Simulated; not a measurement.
# Rb2CoF4: parallel and opposed starts

Does Rb2CoF4 prefer parallel or opposed moments?

Method: LDA with U = 3.5 eV on Co d; plane-wave spin-polarised DFT, collinear, default PAW files, self-consistent single point.

## (1) Set-up

The structure is tetragonal, space group I4/mmm (No. 139). Conventional cell: a = 4.204 Å, b = 4.204 Å, c = 13.878 Å, α = 90.00°, β = 90.00°, γ = 90.00°. Nearest to Rb lie 9 F at 2.89 to 2.97 Å. Co has 6 F at 2.04 to 2.10 Å nearest. F has 2 Co at 2.10 Å and 4 Rb at 2.91 Å nearest. Nearest to F lie 1 Co at 2.04 Å and 5 Rb at 2.89 to 2.97 Å. Farther neighbours and most contacts between anions are not listed.

## (2) Order 1, typed as ferro +

A self-consistent run from these starting moments shows which magnetic state they lead to.

All moments start parallel, the simplest order.

Contents of input.yaml:

```yaml
crystal:
  lattice:
    - [-2.101867, 2.101867, 6.938967]
    - [2.101867, -2.101867, 6.938967]
    - [2.101867, 2.101867, -6.938967]
  atoms:
    - { symbol: Rb, position: [0.645246, 0.645246, 0.0] }
    - { symbol: Rb, position: [0.354754, 0.354754, 0.0] }
    - { symbol: Co, position: [0.0, 0.0, 0.0], spin: 3.0 }
    - { symbol: F, position: [0.0, 0.5, 0.5] }
    - { symbol: F, position: [0.5, 0.0, 0.5] }
    - { symbol: F, position: [0.85329, 0.85329, 0.0] }
    - { symbol: F, position: [0.14671, 0.14671, 0.0] }
magnetization:
  spin_polarized: true
kpoints:
  mp_grid: { grid: [10, 10, 10] }
hamiltonian:
  xc: lda
  hubbard:
    sites: [{ species: Co, l: d, u_eff: 3.5 }]
    projectors: ortho-atomic
scf:
  occupations: { method: fermi_dirac, width: 0.1 }
checkpoint:
  write: ground.run
  compress: false
  write_wavefunctions: false
  write_every: 100000
```

Launch:

```console
$ dft run input.yaml --threads 4 --pin off --max-ram 8192MiB --backend cpu --events-out ev --progress --plain --runs-dir out
```

Numbers of over 12 decimals in the logs are rounded to 6 here.

Output:

```text
basis.fft_grid_basis auto: the FFT boxes are laid along the combinations [[1, 0, 1], [0, 1, 1], [0, 0, 1]] of the cell's own vectors, 4.204, 4.204 and 7.549 Å long. The dense box has 30×30×54 points. Along the cell's own vectors, as sized, it would have 54×54×54, 3.24 times as many. Of the 16 symmetry operations that the crystal satisfies within crystal.symmetry.tolerance (time reversal apart; of a slab, those that k [...]
Engine: dft, aarch64-unknown-linux-gnu
Pseudopotentials: kind: paw
Pseudopotential: Rb, paw, valence charge 9, recommended cutoff 420 eV (normal), Rb.paw
Pseudopotential: Co, paw, valence charge 17, recommended cutoff 420 eV (normal), Co.paw
Pseudopotential: F, paw, valence charge 7, recommended cutoff 420 eV (normal), F.paw
Functional definition: SPW92
  exchange = slater_x
  correlation = pw_c
Crystal: 7 atoms, lattice volume = 122.621 Å³
Basis set: ecut = 420 eV, 2347 PW (Γ), FFT grids on a1+a3, a2+a3, a3
Bands: 40, of which v1, the nominal top of the filled ones, is band 32 counted from 1 (31 counted from 0)
Symmetry: 16 space group operations
Space group: I4/mmm (ITA 139), of the structure as read, at distance tolerance 5.0e-5 Å
Magnetic group: BNS 139.531 (UNI 1191), of the structure as read, at distance tolerance 5.0e-5 Å
k-points: 102 of 1000
Non-local potential: Rb, projectors of the file, l = 0: 3, l = 1: 2, l = 2: 2
Non-local potential: Co, projectors of the file, l = 0: 3, l = 1: 2, l = 2: 3, l = 3: 1
Non-local potential: F, projectors of the file, l = 0: 2, l = 1: 2, l = 2: 1
PAW form: soft (Blöchl's): semilocal exchange-correlation on the pseudo side does not see the compensation charge
PAW frozen core: Rb, regenerated for the run's functional, and the local potential with it (the file was generated under x = pbe(κ = 0.804, μ = 0.219515), c = pbe(β = 0.066725))
PAW frozen core: Co, regenerated for the run's functional, and the local potential with it (the file was generated under x = pbe(κ = 0.804, μ = 0.219515), c = pbe(β = 0.066725))
PAW frozen core: F, regenerated for the run's functional, and the local potential with it (the file was generated under x = pbe(κ = 0.804, μ = 0.219515), c = pbe(β = 0.066725))
PAW one-centre angular grid: Rb, 110 points (default); XC on 64 Gauss nodes
PAW one-centre angular grid: Co, 590 points (default); XC on 64 Gauss nodes
PAW one-centre angular grid: F, 110 points (default); XC on 64 Gauss nodes
Initial density: superposition of atomic densities (chi_scale 0.1, normalization cell, long waves kept (reshape's long-wave potential 0.21 eV rms))
Starting moments: Σ|m| = 3 μB on 1 of 7 sites
Initial wavefunctions: pseudopotential atomic-orbital guess
Functional: x = slater, c = lda
SCF iter   1: F=—  HF=-14606.714600 eV  |F-HF|=—  |Δ(HF+E_count)|=         —  Δρ=3.17e-1 (↑1.37e-1 ↓3.17e-1)  dr2=1.88e2  dr2_m=1.43e1  M=0.737 μB ∫|m|=0.761 μB  β_m=0.30  ethr=3.10e-3  ⟨swp⟩=8.0  Hψ=36663  notcnv=0  defer=10
preconditioner: auto → Kerker (q_TF=auto, 2.442 Å⁻¹)  [metal: Δε(μ)=0.002 eV  Ē_g=13.063 eV  σ=0.100 eV  W_gap=0.00  n_scr=32 (ndim 8)  ℏωp=23.9 eV  f_vac=0.044  D(μ)=9.93/eV (n_scr^D=120)]
spin=Collinear: Kerker preconditioning applied to the charge; magnetization (m = ρ↑ − ρ↓) channel mixes plain (no charge-response kernel on spin).
SCF iter   2: F=—  HF=-14584.297969 eV  |F-HF|=—  |Δ(HF+E_count)|=    2.24e1  Δρ=9.08e-2 (↑3.80e-2 ↓9.08e-2)  dr2=8.63e0  dr2_m=1.55e0  M=3.035 μB ∫|m|=3.041 μB  β_m=1.00  ethr=3.10e-3  ⟨swp⟩=4.0  Hψ=23111  notcnv=0  defer=477
SCF iter   3: F=—  HF=-14582.482595 eV  |F-HF|=—  |Δ(HF+E_count)|=    1.82e0  Δρ=2.90e-2 (↑2.67e-2 ↓2.90e-2)  dr2=2.87e0  dr2_m=8.91e-3  M=3.000 μB ∫|m|=3.011 μB  β_m=1.00  ethr=3.10e-3  ⟨swp⟩=3.9  Hψ=18786  notcnv=0  defer=179
SCF iter   4: F=—  HF=-14582.541619 eV  |F-HF|=—  |Δ(HF+E_count)|=   5.90e-2  Δρ=1.15e-2 (↑1.15e-2 ↓1.08e-2)  dr2=9.59e-1  dr2_m=6.79e-3  M=3.000 μB ∫|m|=3.011 μB  β_m=0.30  ethr=3.10e-3  ⟨swp⟩=3.0  Hψ=18519  notcnv=0  defer=431
Mixer restart at iter 4: flushing history
spin-set hold released at iteration 4 (site moments contracting): the magnetisation degrees of freedom join the quasi-Newton model from the next iteration; the mixer history was flushed
SCF iter   5: F=—  HF=-14582.641054 eV  |F-HF|=—  |Δ(HF+E_count)|=   9.94e-2  Δρ=1.15e-2 (↑7.03e-3 ↓1.15e-2)  dr2=6.52e-1  dr2_m=2.10e-2  M=3.000 μB ∫|m|=3.018 μB  β_m=0.64  ethr=1.52e-3  ⟨swp⟩=2.0  Hψ=10679  notcnv=0  defer=439
SCF iter   6: F=—  HF=-14582.862867 eV  |F-HF|=—  |Δ(HF+E_count)|=   2.22e-1  Δρ=5.59e-3 (↑4.18e-3 ↓5.59e-3)  dr2=3.21e-1  dr2_m=4.90e-3  M=3.000 μB ∫|m|=3.020 μB  β_m=0.82  ethr=1.04e-3  ⟨swp⟩=3.3  Hψ=12302  notcnv=0  defer=453
SCF iter   7: F=—  HF=-14582.787386 eV  |F-HF|=—  |Δ(HF+E_count)|=   7.55e-2  Δρ=2.83e-3 (↑2.30e-3 ↓2.83e-3)  dr2=9.23e-2  dr2_m=8.62e-4  M=3.000 μB ∫|m|=3.019 μB  β_m=0.91  ethr=5.09e-4  ⟨swp⟩=3.3  Hψ=15515  notcnv=0  defer=467
SCF iter   8: F=—  HF=-14582.776226 eV  |F-HF|=—  |Δ(HF+E_count)|=   1.12e-2  Δρ=3.77e-3 (↑2.65e-3 ↓3.77e-3)  dr2=5.38e-2  dr2_m=5.85e-4  M=3.000 μB ∫|m|=3.017 μB  β_m=0.85  ethr=1.47e-4  ⟨swp⟩=2.2  Hψ=12128  notcnv=0  defer=461
SCF iter   9: F=—  HF=-14582.761243 eV  |F-HF|=—  |Δ(HF+E_count)|=   1.50e-2  Δρ=1.29e-3 (↑1.26e-3 ↓1.29e-3)  dr2=1.46e-2  dr2_m=5.26e-5  M=3.000 μB ∫|m|=3.018 μB  β_m=0.86  ethr=8.55e-5  ⟨swp⟩=2.2  Hψ=15556  notcnv=0  defer=479
[...]
SCF 1 converged in 18 iterations: F = -14582.756978 eV  dr2 = 2.80e-8
  greatest PAW one-centre occupation: 1.005 electrons in one spin orbital (limit 2), on the Co atom at site 2 (counted from 0), in its partial waves of l = 1
Symmetry: 4 space group operations
k-points: 282 of 1000
Initial density: read from a saved state, or passed on in memory by an earlier SCF of this step, an earlier step, the calling program or the single point that the run made first
Starting moments: Σ|m| = 3 μB on 1 of 7 sites; this step starts from the density that it was given
[...]
preconditioner: auto → Resta (q_TF=auto, 2.442 Å⁻¹)  ε∞=3.6  [insulator: Δε(μ)=2.686 eV  Ē_g=15.332 eV  σ=0.100 eV  W_gap=1.00  n_scr=32 (ndim 8)  ℏωp=24.9 eV  f_vac=0.121  D(μ)=0.00/eV (n_scr^D=0)  ε∞_Penn≈3.6]
spin=Collinear: Resta preconditioning applied to the charge; magnetization (m = ρ↑ − ρ↓) channel mixes plain (no charge-response kernel on spin).
[...]
SCF 2 converged in 8 iterations: F = -14583.376786 eV  dr2 = 1.49e-9
[...]
SCF iter   1: F=—  HF=-14583.376786 eV  |F-HF|=—  |Δ(HF+E_count)|=         —  Δρ=1.51e-6 (↑1.51e-6 ↓1.23e-6)  dr2=5.24e-9  dr2_m=8.14e-11  M=3.000 μB ∫|m|=3.024 μB  β_m=0.30  ethr=2.62e-7  ⟨swp⟩=3.2  Hψ=159930  notcnv=0
eigensolver tolerance schedule: the retry pair's looser diagonalisation over-reported the residual by 31508.52 of it (diagonalisation noise at an unbounded share of the residual, at the tolerance the schedule requests for it); recorded, not acted on — ethr = c·dr2/N_el stays at c = 1.0e-1
preconditioner: auto → Resta (q_TF=auto, 2.442 Å⁻¹)  ε∞=3.6  [insulator: Δε(μ)=2.644 eV  Ē_g=15.322 eV  σ=0.100 eV  W_gap=1.00  n_scr=32 (ndim 8)  ℏωp=24.9 eV  f_vac=0.120  D(μ)=0.00/eV (n_scr^D=0)  ε∞_Penn≈3.6]
spin=Collinear: Resta preconditioning applied to the charge; magnetization (m = ρ↑ − ρ↓) channel mixes plain (no charge-response kernel on spin).
SCF iter   2: F=—  HF=-14583.376786 eV  |F-HF|=—  |Δ(HF+E_count)|=   7.60e-8  Δρ=4.65e-7 (↑3.44e-7 ↓4.65e-7)  dr2=5.85e-10  dr2_m=3.42e-11  M=3.000 μB ∫|m|=3.024 μB  β_m=0.28  ethr=8.31e-12  ⟨swp⟩=8.8  Hψ=101773  notcnv=0
SCF iter   3: F=-14583.376786 eV  HF=-14583.376786 eV  |F-HF|=1.60e-10  |Δ(HF+E_count)|=  8.00e-11  Δρ=3.01e-7 (↑2.39e-7 ↓3.01e-7)  dr2=2.41e-10  dr2_m=2.01e-11  M=3.000 μB ∫|m|=3.024 μB  ethr=1.00e-12  ⟨swp⟩=1.0  Hψ=51714  notcnv=0
SCF 3 converged in 3 iterations: F = -14583.376786 eV  dr2 = 2.41e-10
Initial wavefunctions: those read from a saved state, or passed on in memory by an earlier step or the calling program
iter 1 solved again at ethr=1.00e-12 eV; its pass at ethr=1.59e-6 eV (dr2=2.42e-10 eV) is discarded
SCF iter   1: F=—  HF=-14583.376786 eV  |F-HF|=—  |Δ(HF+E_count)|=         —  Δρ=3.01e-7 (↑2.39e-7 ↓3.01e-7)  dr2=2.41e-10  dr2_m=2.01e-11  M=3.000 μB ∫|m|=3.024 μB  ethr=1.00e-12  ⟨swp⟩=1.0  Hψ=107922  notcnv=0
spin=Collinear: Resta preconditioning applied to the charge; magnetization (m = ρ↑ − ρ↓) channel mixes plain (no charge-response kernel on spin).
SCF iter   2: F=—  HF=-14583.376786 eV  |F-HF|=—  |Δ(HF+E_count)|=   1.86e-7  Δρ=1.46e-5 (↑6.12e-6 ↓1.46e-5)  dr2=1.51e-7  dr2_m=5.04e-8  M=3.000 μB ∫|m|=3.024 μB  ethr=1.59e-6  ⟨swp⟩=1.0  Hψ=73493  notcnv=0
SCF iter   3: F=-14583.376786 eV  HF=-14583.376786 eV  |F-HF|=8.73e-10  |Δ(HF+E_count)|=   1.81e-7  Δρ=8.77e-7 (↑6.67e-7 ↓8.77e-7)  dr2=1.10e-9  dr2_m=9.37e-11  M=3.000 μB ∫|m|=3.024 μB  ethr=1.59e-10  ⟨swp⟩=1.0  Hψ=47568  notcnv=0
an SCF along what the orbitals of the run's state read of its open shells (or to have them read: on a GPU, or by another smearing), with 12 of the crystal's symmetry operations given up (282 k-points in place of 102), reached no lower state that the run goes on to. This is no proof of a minimum
Symmetry: 2 space group operations
k-points: 504 of 1000
iter 1 solved again at ethr=1.00e-12 eV; its pass at ethr=1.59e-6 eV (dr2=2.42e-10 eV) is discarded
SCF iter   1: F=—  HF=-14583.376786 eV  |F-HF|=—  |Δ(HF+E_count)|=         —  Δρ=3.01e-7 (↑2.39e-7 ↓3.01e-7)  dr2=2.41e-10  dr2_m=2.01e-11  M=3.000 μB ∫|m|=3.024 μB  ethr=1.00e-12  ⟨swp⟩=1.0  Hψ=193100  notcnv=0
spin=Collinear: Resta preconditioning applied to the charge; magnetization (m = ρ↑ − ρ↓) channel mixes plain (no charge-response kernel on spin).
SCF iter   2: F=-14583.376786 eV  HF=-14583.376786 eV  |F-HF|=3.78e-10  |Δ(HF+E_count)|=  3.64e-11  Δρ=3.91e-7 (↑2.77e-7 ↓3.91e-7)  dr2=4.20e-10  dr2_m=5.82e-12  M=3.000 μB ∫|m|=3.024 μB  ethr=1.00e-12  ⟨swp⟩=1.0  Hψ=149880  notcnv=0
SCF 4 converged in 2 iterations: F = -14583.376786 eV  dr2 = 4.20e-10
SCF converged after 3 iterations
Stability not told: the SCF's own minimisation came to no verdict on its close; the lowest value that the minimisation read is 2.0e-2 (residual 1.3e-4): no lower mode is shown, and none is ruled out
Magnetization: 3.0000 μB (33.0000 up, 30.0000 down)
Absolute magnetization: 3.0227 μB (∫|ρ↑−ρ↓|, with the PAW one-centre terms)
Spin contamination: 0.0033 ħ² per cell (⟨S²⟩ above its minimum at these occupations)
Per-site moments (μB) at R_I (Å): [(0.000246676, 1.190979), (0.000246676, 1.190979), (2.593238, 0.839863), (0.057917, 0.8670201375), (0.057917, 0.8670201375), (0.040512, 0.839863), (0.040512, 0.839863)]
Free energy (F): -14583.376786 eV
Harris-Foulkes:  -14583.376786 eV  (|F-HF|=1.60e-10)
Internal energy: -14583.376785 eV  (E = F + TS)
E sigma→0 (E₀):  -14583.376785 eV
Entropy (-TS):   -0.000001 eV (-0.000 meV/atom)
Fermi energy:    5.447912 eV
--- Per-component energies (eV) ---
  E_band       = -728.525109
  E_kinetic    = 1644.078917
  E_local      = -9031.237169  (includes V_loc(G=0)·N_el)
  E_nonlocal   = 1128.354621
  E_hartree    = 3627.050463
  E_xc         = -722.838567
  E_vxc        = -874.862869  (∫ρ·V_xc dr)
  E_hubbard    = 0.447241  (on-site DFT+U / exact-exchange correction)
  E_vhub       = -11.796137  (the Hubbard potential's part of the band-sum identity)
  E_paw        = -7251.011190  (= ΣΔE_a)
  E_vpaw       = -837.172017  (= ΣTr[D̂ρ^β])
  E_aug_tail   = 0.008007  (compensation charges beyond the density's cutoff)
  E_ewald      = -3979.642883
  E_core_change = 1.413776  (= ΣΔE_core)
  E_smearing   = -0.000001  (= −TS)
  E_closure    = -0.000000  (closes the sum)
  Σ components = -14583.376786   (vs F -14583.376786, Δ=0.00e0)
--- Band table (eV; the first three rows and the last of 564) ---
  k-point 0 ↑: bands = [... 28 lower, 1.8513, 1.8837, 2.1605, 2.4668, 2.5027, 7.6742, 10.7181, 11.0541, ... 4 higher]
  k-point 1 ↑: bands = [... 28 lower, 1.7662, 1.9714, 2.1689, 2.4292, 2.7126, 8.0145, 10.8000, 11.1122, ... 4 higher]
  k-point 2 ↑: bands = [... 28 lower, 1.9679, 2.2344, 2.3980, 2.5004, 3.0639, 8.8690, 10.9341, 11.1332, ... 4 higher]
  k-point 281 ↓: bands = [... 28 lower, 3.2531, 3.7038, 6.7880, 7.2426, 7.3333, 8.9627, 9.5040, 10.3433, ... 4 higher]
Occupation matrices written to <dir>
```

Run time: 9.1 min. Hardware: 4 threads of Arm Neoverse V1, shared host; peak memory 6.5 GiB; 36 min of CPU time.

Site moment by atom:

| atom | site moment (μB) |
| --- | --- |
| Rb1 | 0.00 |
| Rb2 | 0.00 |
| Co3 | 2.59 |
| F4 | 0.06 |
| F5 | 0.06 |
| F6 | 0.04 |
| F7 | 0.04 |

The run ends ferromagnetic, with moments up to 2.59 μB.

## (3) Start 2: antiferro q=(0,0,1/2) +−

Wavevectors q are in fractions of the reciprocal vectors of the first cell as typed.

Now an order with opposed moments, at the same cutoff and smearing.

The shells start from the occupation matrices of the lowest run so far, in the hope that the orders share one orbital state.

The cell is doubled to 14 atoms to hold this order.

Contents of input.yaml:

```yaml
crystal:
  lattice:
    - [-2.101867, 2.101867, 6.938967]
    - [2.101867, -2.101867, 6.938967]
    - [4.203734, 4.203734, -13.877934]
  atoms:
    - { symbol: Rb, position: [0.645246, 0.645246, 0.0] }
    - { symbol: Rb, position: [0.645246, 0.645246, 0.5] }
    - { symbol: Rb, position: [0.354754, 0.354754, 0.0] }
    - { symbol: Rb, position: [0.354754, 0.354754, 0.5] }
    - { symbol: Co, position: [0.0, 0.0, 0.0], spin: 3.0 }
    - { symbol: Co, position: [0.0, 0.0, 0.5], spin: -3.0 }
    - { symbol: F, position: [0.0, 0.5, 0.25] }
    - { symbol: F, position: [0.0, 0.5, 0.75] }
    - { symbol: F, position: [0.5, 0.0, 0.25] }
    - { symbol: F, position: [0.5, 0.0, 0.75] }
    - { symbol: F, position: [0.85329, 0.85329, 0.0] }
    - { symbol: F, position: [0.85329, 0.85329, 0.5] }
    - { symbol: F, position: [0.14671, 0.14671, 0.0] }
    - { symbol: F, position: [0.14671, 0.14671, 0.5] }
magnetization:
  spin_polarized: true
kpoints:
  mp_grid: { grid: [10, 10, 5] }
hamiltonian:
  xc: lda
  hubbard:
    occupation_matrices:
      a2_more:
        matrix:
          - [0.9969, 0.0, 0.0, 0.0, 0.0]
          - [0.0, 0.998, 0.0, 0.0, 0.0]
          - [0.0, 0.0, 0.998, 0.0, 0.0]
          - [0.0, 0.0, 0.0, 0.9974, 0.0]
          - [0.0, 0.0, 0.0, 0.0, 0.998]
      a2_less:
        matrix:
          - [0.166, 0.0458, -0.0458, 0.0, 0.1682]
          - [0.0458, 0.5726, 0.4044, 0.092, 0.2197]
          - [-0.0458, 0.4044, 0.5726, 0.092, -0.2197]
          - [0.0, 0.092, 0.092, 0.1137, 0.0]
          - [0.1682, 0.2197, -0.2197, 0.0, 0.8349]
    sites:
      - { site: 4, l: d, u_eff: 3.5, starting_ns: [{ spin: up, occupation_matrix: a2_more }, { spin: down, occupation_matrix: a2_less }] }
      - { site: 5, l: d, u_eff: 3.5, starting_ns: [{ spin: up, occupation_matrix: a2_less }, { spin: down, occupation_matrix: a2_more }] }
    projectors: ortho-atomic
scf:
  occupations: { method: fermi_dirac, width: 0.1 }
  lower_state_search: "off"
checkpoint:
  write: ground.run
  compress: false
  write_wavefunctions: false
  write_every: 100000
```

Output:

```text
Warning: crystal.symmetry: narrowed to the stabiliser of the occupation matrices — unitary ops 8 → 4, anti-unitary 8 → 4; lowered by the specified shells (site 4, l: d), (site 5, l: d); largest admitted image defect 8.9e-16, smallest excluded 4.4e-1 — at a splitting's scale: the group the occupation matrices' own texture admits
[...]
Crystal: 14 atoms, lattice volume = 245.242 Å³
Basis set: ecut = 420 eV, 4761 PW (Γ), FFT grids on a1+a2+a3, a2, −a1+a2
Bands: 80, of which v1, the nominal top of the filled ones, is band 63 counted from 1 (62 counted from 0)
Symmetry: 4 space group operations
k-points: 156 of 500
[...]
Starting moments: Σ|m| = 6 μB on 2 of 14 sites
[...]
SCF iter   1: F=—  HF=-29211.138244 eV  |F-HF|=—  |Δ(HF+E_count)|=         —  Δρ=2.41e-1 (↑2.41e-1 ↓2.41e-1)  dr2=3.67e2  dr2_m=2.77e1  M=0.000 μB ∫|m|=0.822 μB  β_m=0.30  ethr=3.10e-3  ⟨swp⟩=6.0  Hψ=49085  notcnv=0  defer=1020
[...]
SCF iter  24: F=-29166.843056 eV  HF=-29166.843056 eV  |F-HF|=3.14e-8  |Δ(HF+E_count)|=   2.38e-7  Δρ=2.95e-6 (↑2.95e-6 ↓2.95e-6)  dr2=1.30e-8  dr2_m=9.40e-9  M=0.000 μB ∫|m|=5.818 μB  ethr=7.94e-11  ⟨swp⟩=3.0  Hψ=32760  notcnv=0
SCF 1 converged in 24 iterations: F = -29166.843056 eV  dr2 = 1.30e-8
[...]
SCF converged after 24 iterations
Magnetization: 0.0000 μB (63.0000 up, 63.0000 down)
Absolute magnetization: 5.8155 μB (∫|ρ↑−ρ↓|, with the PAW one-centre terms)
[...]
Per-site moments (μB) at R_I (Å): [(0.000519558, 1.190979), (-0.000519558, 1.190979), (0.000519558, 1.190979), (-0.000519558, 1.190979), (2.567113, 0.839863), (-2.567113, 0.839863), (-2.6644847290717676e-18, 0.8670201375), (1.5292583413905997e-17, 0.867020), (-7.0761325786594e-18, 0.8670201375), (9.940260207635343e-18, 0.867020), (0.037749, 0.839863), (-0.037749, 0.839863), (0.037749, 0.839863), (-0.037749, 0.839863)]
Free energy (F): -29166.843056 eV
[...]
Internal energy: -29166.843054 eV  (E = F + TS)
E sigma→0 (E₀):  -29166.843055 eV
Entropy (-TS):   -0.000002 eV (-0.000 meV/atom)
Fermi energy:    5.464021 eV
[...]
--- Specified on-site occupations, and those of the state reported ---
  electrons in the specified blocks: 14.4962 specified, 14.5315 found
  site 5 (l=d) ↑: largest change of an orbital's occupation 0.0369; electrons 2.2598 specified, 2.2784 found; spectral distance 0.0148
  site 4 (l=d) ↓: largest change of an orbital's occupation 0.0369; electrons 2.2598 specified, 2.2784 found; spectral distance 0.0148
[...]
Occupation matrices written to <dir>
```

The job ended after 1.9 min (4 threads; peak memory 3.9 GiB).

Site moment by atom:

| atom | site moment (μB) |
| --- | --- |
| Rb1 | 0.00 |
| Rb2 | 0.00 |
| Rb3 | 0.00 |
| Rb4 | 0.00 |
| Co5 | 2.57 |
| Co6 | -2.57 |
| F7 | 0.00 |
| F8 | 0.00 |
| F9 | 0.00 |
| F10 | 0.00 |
| F11 | 0.04 |
| F12 | -0.04 |
| F13 | 0.04 |
| F14 | -0.04 |

The run ends antiferromagnetic, with moments up to 2.57 μB, 6.39 meV an atom below the first run in free energy.

[end of part 1 of 2]

[Logs and program files are shortened in this print: banners, set-up blocks, solver, clock and traceback lines can be left out without a mark of their own.]

[Logs are printed without paths, hosts, clocks, repeated set-up lines and the standing remarks that a program may print on its own settings, such as how far it seeks lower states.]

[Hosts, paths, dates, database ids (printed as entryN), source tags and the programs' standing remarks are cut or masked in the printed files.]

[Where a cell is said to come from a database of computed structures, the database is the Materials Project.]
